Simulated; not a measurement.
**One crystal, many levels of theory: GaSb (F-43m)**

Aim: the gap of GaSb (F-43m) at several levels of theory on one structure, with the time that each takes.

Main program and level: unnamed code; density functionals, hybrids and G0W0, plane waves, PAW.

Most raw output is cut from this account.

The database entry behind the starting cell differs from later determinations by our own check (about 0.4 % long), so it need not match the best structure at ambient conditions.

In doubt: masses and optical values from hybrid runs of this build are listed as unsure (step 7), which bears on the screening that GW takes from such a start.

## (1) The structure

It takes space group F-43m (No. 216, cubic). The conventional cell has a = 6.118 Å, b = 6.118 Å, c = 6.118 Å, α = 90.00°, β = 90.00°, γ = 90.00°. Nearest to Ga lie 4 Sb at 2.65 Å. Nearest to Sb lie 4 Ga at 2.65 Å. Farther neighbours are not listed.

Coordinates:

```cif
data_structure
_symmetry_space_group_name_H-M 'P 1'
_symmetry_Int_Tables_number 1
_cell_length_a 4.3261
_cell_length_b 4.3261
_cell_length_c 4.3261
_cell_angle_alpha 60.000
_cell_angle_beta 60.000
_cell_angle_gamma 60.000
_cell_volume 57.25
loop_
_atom_site_label
_atom_site_type_symbol
_atom_site_fract_x
_atom_site_fract_y
_atom_site_fract_z
_atom_site_occupancy
Ga1 Ga 0.00000 0.00000 0.00000 1
Sb2 Sb 0.25000 0.25000 0.25000 1
```

The cell and positions come from the Crystallography Open Database and are kept as given unless a step says otherwise. Spin-orbit coupling is left out unless a step names it.

## (2) r2SCAN on the 6×6×6 mesh

Levels along a band path, at the cheap level, show where the edges lie and whether the meshes to come will hold them.

This step: DFT, r2SCAN, plane waves, PAW; PAW set soft_1.

Input file input.yaml:

```yaml
crystal:
  lattice:
    - [0.0, 3.059, 3.059]
    - [3.059, 0.0, 3.059]
    - [3.059, 3.059, 0.0]
  atoms:
    - { symbol: Ga, position: [0.0, 0.0, 0.0] }
    - { symbol: Sb, position: [0.25, 0.25, 0.25] }
kpoints:
  mp_grid: { grid: [6, 6, 6] }
  band_path:
    path:
      - [[0.0, 0.0, 0.0], [-0.5, -0.5, 0.0], [-0.375, -0.375, 0.25]]
      - [[-0.375, 0.0, 0.375], [0.0, 0.0, 0.0], [0.0, 0.0, 0.5], [-0.5, -0.25, 0.25], [-0.5, -0.5, 0.0]]
    npoints: 10
hamiltonian:
  xc: r2scan
  pseudopotentials: { kind: paw, paw: { folder: soft_1 } }
scf:
  occupations: { method: fermi_dirac, width: 0.02 }
  n_extra_bands: 4
output:
  eigenvalues: true
  write_density: true
  write_potential: true
  elf: true
  volumetric_format: npy
```

Command:

```console
dft run input.yaml --threads 3 --pin off --max-ram 92160MiB --backend cuda --events-out ev --progress --plain --runs-dir out --devices 1 --max-vram 13GiB
```

The job ended after 8.2 s (1 × NVIDIA H100 80GB HBM3 (shared by 6 runs) with 3 threads of AMD EPYC 7R13 (Zen 3), shared host; peak memory 0.96 GiB).

Numbers from this step:

```yaml
filled_bands: 14
gap: 0.4709 eV
valence_top_at: Γ
conduction_bottom_at: Γ
least_direct_gap: 0.4709 eV
```

The gap is direct, at Γ.

## (3) r2SCAN+SOC on the 6×6×6 mesh

Spin-orbit coupling can split or shift the edges; a non-collinear run measures by how much.

This step: DFT, r2SCAN with spin-orbit coupling, plane waves, PAW; PAW set soft_1.

Input file input.yaml:

```yaml
crystal:
  lattice:
    - [0.0, 3.059, 3.059]
    - [3.059, 0.0, 3.059]
    - [3.059, 3.059, 0.0]
  atoms:
    - { symbol: Ga, position: [0.0, 0.0, 0.0] }
    - { symbol: Sb, position: [0.25, 0.25, 0.25] }
kpoints:
  mp_grid: { grid: [6, 6, 6] }
  band_path:
    path:
      - [0.0, 0.0, 0.0]
      - [-0.5, -0.5, 0.0]
      - [-0.375, -0.375, 0.25]
      - [-0.375, 0.0, 0.375]
      - [0.0, 0.0, 0.5]
      - [-0.5, -0.25, 0.25]
    npoints: 1
hamiltonian:
  xc: r2scan
  pseudopotentials: { kind: paw_fr, paw: { folder: soft_1 } }
scf:
  occupations: { method: fermi_dirac, width: 0.02 }
  n_extra_bands: 8
magnetization:
  noncollinear: true
  spin_orbit: true
output:
  eigenvalues: true
```

Wall time 8.1 s (1 × NVIDIA H100 80GB HBM3 (shared by 6 runs) with 3 threads); peak memory 1 GiB; 7.4 s of CPU time.

This step gave:

```
gap                  : 0.2568 eV
valence top at       : Γ
conduction bottom at : Γ
least direct gap     : 0.2568 eV
```

The gap stands −0.21 eV against r2SCAN.

## (4) HSE06 on the 4×4×4 mesh

The screened hybrid is the usual rung above semilocal functionals: a quarter of exact exchange, cut off beyond a few ångström.

This step: DFT, HSE06, plane waves, PAW; PAW set soft_1.

Input file input.yaml:

```yaml
crystal:
  lattice:
    - [0.0, 3.059, 3.059]
    - [3.059, 0.0, 3.059]
    - [3.059, 3.059, 0.0]
  atoms:
    - { symbol: Ga, position: [0.0, 0.0, 0.0] }
    - { symbol: Sb, position: [0.25, 0.25, 0.25] }
kpoints:
  mp_grid: { grid: [4, 4, 4] }
  band_path:
    path:
      - [0.0, 0.0, 0.0]
      - [-0.5, -0.5, 0.0]
      - [-0.375, -0.375, 0.25]
      - [-0.375, 0.0, 0.375]
      - [0.0, 0.0, 0.5]
      - [-0.5, -0.25, 0.25]
    npoints: 1
hamiltonian:
  xc: hse06
  pseudopotentials: { kind: paw, paw: { folder: soft_1 } }
scf:
  occupations: { method: fixed }
  n_extra_bands: 4
output:
  eigenvalues: true
  write_density: true
  write_potential: true
  elf: true
  volumetric_format: npy
```

It took 18 s on 1 × NVIDIA H100 80GB HBM3 (shared by 6 runs) with 3 threads; peak memory 1.1 GiB.

This step gave:

```yaml
gap: 0.8848 eV
valence_top_at: Γ
conduction_bottom_at: Γ
least_direct_gap: 0.8848 eV
```

The gap stands +0.41 eV against r2SCAN.

## (5) HSE06+SOC on the 4×4×4 mesh

This step: DFT, HSE06 with spin-orbit coupling, plane waves, PAW; PAW set soft_1.

Edit input.yaml of step 4 so:

```diff
@@ -21,6 +21,9 @@
   xc: hse06
-  pseudopotentials: { kind: paw, paw: { folder: soft_1 } }
+  pseudopotentials: { kind: paw_fr, paw: { folder: soft_1 } }
 scf:
-  occupations: { method: fixed }
-  n_extra_bands: 4
+  occupations: { method: fermi_dirac, width: 0.02 }
+  n_extra_bands: 8
+magnetization:
+  noncollinear: true
+  spin_orbit: true
 output:
```

It took 30 s on 1 × NVIDIA H100 80GB HBM3 (shared by 6 runs) with 3 threads; peak memory 1.4 GiB; 37 s of CPU time.

Numbers from this step:

* gap: 0.6448 eV
* valence top at: Γ
* conduction bottom at: Γ
* least direct gap: 0.6448 eV

The gap stands −0.24 eV against HSE06.

## (6) G0W0@r2SCAN, 8×8×8 mesh, 513 empty bands, screening to 250 eV, hard PAW files

Now the one-shot GW correction: screening in the RPA, then the self-energy of the levels asked for. This step takes hard PAW files.

This step: G0W0 on r2SCAN, plane waves, PAW.

Input file input.yaml:

```yaml
crystal:
  lattice:
    - [0.0, 3.059, 3.059]
    - [3.059, 0.0, 3.059]
    - [3.059, 3.059, 0.0]
  atoms:
    - { symbol: Ga, position: [0.0, 0.0, 0.0] }
    - { symbol: Sb, position: [0.25, 0.25, 0.25] }
kpoints:
  mp_grid: { grid: [8, 8, 8] }
hamiltonian:
  xc: r2scan
  pseudopotentials: { kind: paw, source: dft }
scf:
  occupations: { method: fixed }
gw:
  n_empty_bands: 513
  ecut_chi: 250
  qp_bands: [v2, c2]
  qp_kpoints: band_edges
  screening: { model: contour_deformation }
```

Run time: 5.8 min. Hardware: 1 × NVIDIA H100 80GB HBM3 (shared by 6 runs) with 3 threads; peak memory 5.7 GiB.

This step gave:

```
bands summed                                 : 534
RPA ε∞ on this mesh (eigenvalues)            : 32.08, 32.08, 32.08
plane waves in the screening matrix          : 531
G0W0 gap on the mesh                         : 0.7863 eV
k of the valence top                         : 0, 0, 0
k of the conduction bottom                   : 0, 0, 0
starting gap on the mesh                     : 0.4710 eV
least direct G0W0 gap on the computed points : 0.7863 eV
```

The gap on the mesh goes from 0.47 eV to 0.79 eV, a correction of +0.32 eV. Between the two edge states, bare exchange in place of the xc potential would open the gap by 4.51 eV, and correlation takes back 4.20 eV.

## (7) G0W0@HSE06, 8×8×8 mesh, 513 empty bands, screening to 250 eV, hard PAW files

The same correction from a different start measures what one shot leaves open.

This step: G0W0 on HSE06, plane waves, PAW.

Edit input.yaml of step 6 so:

```diff
@@ -11,3 +11,3 @@
 hamiltonian:
-  xc: r2scan
+  xc: hse06
   pseudopotentials: { kind: paw, source: dft }
```

The job ended after 14 min (1 × NVIDIA H100 80GB HBM3 (shared by 6 runs) with 3 threads; peak memory 16 GiB).

Numbers from this step:

| Item | Value |
| --- | --- |
| bands summed | 534 |
| RPA ε∞ on this mesh (eigenvalues) | 16.05, 16.05, 16.05 |
| plane waves in the screening matrix | 531 |
| G0W0 gap on the mesh | 0.9639 eV |
| k of the valence top | 0, 0, 0 |
| k of the conduction bottom | 0, 0, 0 |
| starting gap on the mesh | 0.8236 eV |
| least direct G0W0 gap on the computed points | 0.9639 eV |

Against the run with 8×8×8 mesh, 513 empty bands, screening to 250 eV, hard PAW files on r2SCAN, the gap moves by +0.18 eV, while the start moved by +0.35 eV.

## (8) The ladder

Times are wall times on 1 × NVIDIA H100 80GB HBM3 (shared by 6 runs) with 3 threads of AMD EPYC 7R13 (Zen 3), shared host, good to a factor of about two. G0W0 rows are gaps on the mesh, lowered by the amount that the mesh misses the start's edges, a rough step that assumes the same correction there, and left as they are where G0W0 moved an edge; those marked * are gaps on the mesh alone. Each GW time includes its own self-consistent start, and the row with a band path holds that path's cost.

| level | mesh | empty bands, cutoff | gap (eV) | least direct gap (eV) | time |
| --- | --- | --- | --- | --- | --- |
| r2SCAN | 6×6×6 | - | 0.47 | 0.47 | 8.2 s |
| r2SCAN+SOC | 6×6×6 | - | 0.26 | 0.26 | 8.1 s |
| HSE06 | 4×4×4 | - | 0.88 | 0.88 | 18 s |
| HSE06+SOC | 4×4×4 | - | 0.64 | 0.64 | 30 s |
| G0W0@r2SCAN | 8×8×8 | 513, 250 eV | 0.79 | - | 5.8 min |
| G0W0@HSE06* | 8×8×8 | 513, 250 eV | 0.96 | - | 14 min |

## (9) Summary of results

| Property | Result |
| --- | --- |
| r2SCAN | 0.47 eV |
| r2SCAN+SOC | 0.26 eV |
| HSE06 | 0.88 eV |
| HSE06+SOC | 0.64 eV |
| G0W0@r2SCAN | 0.79 eV (534 bands) |
| G0W0@HSE06 | 0.96 eV (534 bands, on the mesh alone) |
| how G0W0 is read | gap on the mesh, lowered by the amount that the mesh misses the start's edges, a rough step that assumes the same correction there |
| known limits | not at the basis limit; mesh may overstate the screening; no spin-orbit coupling |

In words: The lowest rung within 0.25 eV of G0W0@r2SCAN is HSE06 (0.88 eV). Of the functionals, HSE06 lies nearest G0W0@r2SCAN (+0.10 eV), at 0.051 times its time. The G0W0 values span 0.18 eV over their starting points, which themselves span 0.35 eV. Spin-orbit coupling changes the r2SCAN gap by −0.21 eV; only rows marked SOC hold it. Bands and cutoff are finite, so the gap is not at the basis limit. The miss can reach some tenths of an eV and take either sign; the mesh is an error of its own. For the r2SCAN start: The RPA ε∞ on this mesh reaches over 25; with a narrow direct gap a coarse mesh can overstate it, and the correction is then too small.

[Paths, hosts, dates, memory and timing lines, banners, echoed tables and standing remarks are left out of the program output.]

[Logs are printed without paths, hosts, clocks, repeated set-up lines and the standing remarks that a program may print on its own settings, such as how far it seeks lower states.]

[Runs of the session that timed out or met a known fault of the program may be left out.]

[Cells called generated may have been cut or substituted from an entry of the Crystallography Open Database or the Materials Project.]

[Hosts, paths, dates, database ids (printed as entryN), source tags and the programs' standing remarks are cut or masked in the printed files.]
